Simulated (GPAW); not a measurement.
# How MgTe absorbs and reflects light

Wanted: where MgTe starts to absorb, how strongly, and its refractive index.

Calculated with GPAW 26.7.0; DFT, PBE, plane-wave PAW (GPAW data sets), scalar-relativistic, RPA, optical limit.

### 1. The structure

The structure is cubic, space group F-43m (No. 216). The conventional cell has a = 6.464 Å, b = 6.464 Å, c = 6.464 Å, α = 90.00°, β = 90.00°, γ = 90.00°. Te has 4 Mg at 2.80 Å nearest. Nearest to Mg lie 4 Te at 2.80 Å. Farther neighbours and most contacts between anions are not listed.

Structure file:

```xyz
2
Lattice="0.0000 3.2320 3.2320 3.2320 0.0000 3.2320 3.2320 3.2320 0.0000" Properties=species:S:1:pos:R:3 pbc="T T T"
Te    1.6160    1.6160    1.6160
Mg    0.0000    0.0000    0.0000
```

### 2. Dielectric function, RPA

Transitions between filled and empty bands, summed over the zone, give the optical response, so mesh, band count and broadening shape it.

The induced potential is part of this response.

df.py

```python
from gpaw.response.df import DielectricFunction

df = DielectricFunction('full.gpw', frequencies={'type': 'nonlinear', 'domega0': 0.03, 'omega2': 8},
                        ecut=50,
                        eta=0.15,
                        nbands=40,
                        txt='df.txt')
for direction in ['x']:
    df.get_dielectric_function(xc='RPA', direction=direction, filename=f'df_{direction}.csv')
```

Command:

```
OMP_NUM_THREADS=1 python df.py
```

Numbers of over 12 decimals in the logs are rounded to 6 here.

What it wrote:

```text
Using integrator: PointIntegrator
NonLinearFrequencyDescriptor(from 0.000 to 107.836 eV, 547 points)
Nonperiodic BCs:  [False False False]
Using integrator: PointIntegrator
NonLinearFrequencyDescriptor(from 0.000 to 107.836 eV, 547 points)
Nonperiodic BCs:  [False False False]

Calculating chi0 body with:
    Ground state adapter containing:
    Number of spins: 1
    Number of kpoints: 729
    Number of irreducible kpoints: 35
    Number of completely occupied states: 8
    Number of partially occupied states: 8

    Linear response parametrization:
    q_c: [0.0, 0.0, 0.0]
    Number of frequency points: 547
    Planewave cutoff: 50.0
    Number of bands: 40
    Number of planewaves: 59
    Broadening (eta): 0.15

Integrating chi0 body.

Symmetries of q_c:
    Direct symmetries (Uq -> q): 24
    Indirect symmetries (TUq -> q): 24
In total 48 allowed symmetries.

35 groups of equivalent kpoints. 95.198903% reduction.

Integral kind: spectral function

Calculating chi0 optical extensions with:
    Ground state adapter containing:
    Number of spins: 1
    Number of kpoints: 729
    Number of irreducible kpoints: 35
    Number of completely occupied states: 8
    Number of partially occupied states: 8

    Linear response parametrization:
    Number of frequency points: 547
    Planewave cutoff: 50.0
    Number of bands: 40
    Number of planewaves: 59
    Broadening (eta): 0.15
Integrating chi0 head and wings.

Symmetries of q_c:
    Direct symmetries (Uq -> q): 24
    Indirect symmetries (TUq -> q): 24
In total 48 allowed symmetries.

35 groups of equivalent kpoints. 95.198903% reduction.

Integral kind: spectral function wings
```

Elapsed: 8.8 s, on 1 thread of Arm Neoverse V1, shared host; peak memory 0.29 GiB.

Read-outs, printed or worked out from the files:

| Quantity | Value |
| --- | --- |
| electronic dielectric constant ε∞, mean over x, y and z (by symmetry where fewer were run) | 4.936 |
| main peak of Im epsilon, first axis | 4.697 eV |

Some rows of df_x.csv (energy; Re and Im without local fields; Re and Im with them):

```text
0.000000, 5.939322, 0.000000, 4.936061, 0.000000
0.429336, 5.978572, 0.027858, 4.966030, 0.021278
0.878195, 6.109211, 0.061078, 5.065877, 0.046732
1.347938, 6.366754, 0.107626, 5.263294, 0.082748
1.840057, 6.834809, 0.192473, 5.625216, 0.150466
2.356191, 7.681763, 0.617768, 6.282832, 0.529517
2.898142, 9.126762, 1.286925, 7.355200, 1.057195
3.467895, 11.070420, 3.180984, 8.622719, 2.435474
4.067647, 12.734493, 9.151431, 9.752787, 6.215053
4.699832, 3.715615, 13.610360, 4.060308, 9.984631
5.367152, -0.652576, 8.608203, 0.017097, 6.566995
6.072622, -0.935421, 8.127140, 0.570751, 5.186911
6.819608, -3.567964, 4.765066, -1.274902, 4.809275
7.611886, -2.282168, 3.179005, -1.023534, 3.043787
8.453705, -2.003136, 2.110114, -0.998012, 2.432517
9.349861, -1.347906, 1.174053, -0.894383, 1.427634
10.305790, -0.889515, 0.849360, -0.571157, 1.079736
11.327680, -0.501448, 0.466761, -0.407650, 0.586076
12.422601, -0.097127, 0.442812, 0.026043, 0.436097
13.598673, 0.070641, 0.407968, 0.220261, 0.366658
```

Values under the direct gap are tails of Lorentzian lines. Table of Im ε, E ∥ x by photon energy; read off at these points:

```tsv
photon energy (eV)	Im ε, E ∥ x
0.00	0
0.50	0.0250
1.00	0.0548
1.50	0.0986
2.00	0.193
2.50	0.608
3.00	1.56
3.50	2.71
4.00	4.88
4.50	8.28
4.70	9.98
5.00	8.23
5.50	6.06
6.00	4.95
6.50	4.91
7.00	3.87
7.50	3.13
8.00	2.61
8.50	2.35
9.00	1.88
9.50	1.43
10.00	1.15
10.50	1.08
11.00	0.750
11.50	0.469
12.00	0.537
12.50	0.441
13.00	0.431
13.50	0.373
```

The Re ε, E ∥ x by photon energy:

```tsv
photon energy (eV)	Re ε, E ∥ x
0.0	4.94
0.5	4.98
1.0	5.11
1.5	5.35
2.0	5.80
2.5	6.27
3.0	7.37
3.5	8.76
4.0	9.62
4.5	6.06
5.0	1.38
5.5	0.423
6.0	0.648
6.5	-0.254
7.0	-1.14
7.5	-1.23
8.0	-1.50
8.5	-1.08
9.0	-1.04
9.5	-0.789
10.0	-0.682
10.5	-0.611
11.0	-0.509
11.5	-0.272
12.0	-0.0632
12.5	0.0710
13.0	0.107
13.5	0.189
```

Refractive index n and extinction k against photon energy:

```tsv
photon energy (eV)	n	k
0.0	2.22	0
0.5	2.23	0.00560
1.0	2.26	0.0121
1.5	2.31	0.0213
2.0	2.41	0.0401
2.5	2.51	0.121
3.0	2.73	0.286
3.5	2.99	0.452
4.0	3.19	0.764
4.5	2.86	1.45
5.0	2.20	1.87
5.5	1.80	1.68
6.0	1.68	1.47
6.5	1.53	1.61
7.0	1.20	1.61
7.5	1.03	1.52
8.0	0.869	1.50
8.5	0.868	1.35
9.0	0.743	1.26
9.5	0.650	1.10
10.0	0.574	1.01
10.5	0.562	0.962
11.0	0.446	0.841
11.5	0.368	0.638
12.0	0.489	0.549
12.5	0.509	0.433
13.0	0.525	0.411
13.5	0.551	0.339
```

Values under the direct gap are tails of Lorentzian lines. The Im ε, E ∥ x by photon energy; read off at these points:

```tsv
photon energy (eV)	without local fields	with local fields
0.00	0	0
0.50	0.0327	0.0250
1.00	0.0716	0.0548
1.50	0.128	0.0986
2.00	0.244	0.193
2.50	0.711	0.608
3.00	1.87	1.56
3.50	3.55	2.71
4.00	7.15	4.88
4.50	12.0	8.28
4.65	13.8	9.82
4.70	13.6	9.98
5.00	10.9	8.23
5.50	8.34	6.06
6.00	7.95	4.95
6.50	6.49	4.91
7.00	4.02	3.87
7.50	3.15	3.13
8.00	2.21	2.61
8.50	1.99	2.35
9.00	1.50	1.88
9.50	1.17	1.43
10.00	0.930	1.15
10.50	0.797	1.08
11.00	0.562	0.750
11.50	0.415	0.469
12.00	0.517	0.537
12.50	0.469	0.441
13.00	0.430	0.431
13.50	0.397	0.373
```

The loss function −Im 1/ε at q → 0, E ∥ x has structure finer than the step of the table below, so its rows give means over 0.5 eV, whole bins alone (the curve runs from 0 to 14.0 eV). Peaks (eV: height): 12.42: 2.28.

Values under the direct gap are tails of Lorentzian lines. Table of loss function −Im 1/ε at q → 0, E ∥ x by energy loss; means over each step:

```tsv
energy loss (eV)	loss function −Im 1/ε at q → 0, E ∥ x
0.5	0.00101
1.0	0.00211
1.5	0.00347
2.0	0.00607
2.5	0.0134
3.0	0.0235
3.5	0.0362
4.0	0.0491
4.5	0.0786
5.0	0.116
5.5	0.160
6.0	0.197
6.5	0.196
7.0	0.228
7.5	0.271
8.0	0.311
8.5	0.372
9.0	0.411
9.5	0.522
10.0	0.640
10.5	0.727
11.0	0.934
11.5	1.55
12.0	1.90
12.5	2.12
13.0	2.10
13.5	2.06
```

From ε follow the optical constants at some laser and lamp lines:

```tsv
wavelength (nm)	n	k	R (%)	1/α
1550	2.25	0.009	14.7	13 µm
1064	2.27	0.015	15.2	5.7 µm
800	2.32	0.022	15.8	2.8 µm
450	2.63	0.123	20.2	292 nm
405	2.70	0.314	21.7	103 nm
248	2.20	1.866	35.9	11 nm
193	1.56	1.630	32.2	9.4 nm
```

Below the direct gap, k and the depth come from the tails of the Lorentzian lines, not from transitions.

Rows near the edge hang on the gap, which this functional as a rule makes too small, and phonon-assisted absorption is left out.

### 3. What came out

```yaml
electronic_dielectric_constant_eps_infinity_mean_over_x_y_and_z_by_symmetry_where_fewer_were_run_rpa: 4.94
main_peak_of_im_epsilon_first_axis: 4.70 eV
```

What this shows: At this level (PBE, RPA) MgTe has ε∞ = 4.94 and n = 2.25 at 1550 nm, and Im ε peaks at 4.7 eV. Local fields change the static value along x from 5.94 to 4.94 (-17 %). Distinct maxima of Im ε, read by a parabola through the highest points, lie at 3.67 eV (4.3), 4.70 eV (10.0) and 6.29 eV (5.3). Excitons and phonon-assisted transitions are missing; PBE gaps are as a rule too small, which pulls the onset down and ε∞ up. Spin-orbit coupling is left out although heavy atoms are present. The sum runs over mesh points, so small or evenly spaced maxima can still be ripples of the mesh.

[Machine, clock and banner lines and Python warnings are left out of the logs.]

[Logs are printed without paths, hosts, clocks, repeated set-up lines and the standing remarks that a program may print on its own settings, such as how far it seeks lower states.]

[Hosts, paths, dates, database ids (printed as entryN), source tags and the programs' standing remarks are cut or masked in the printed files.]
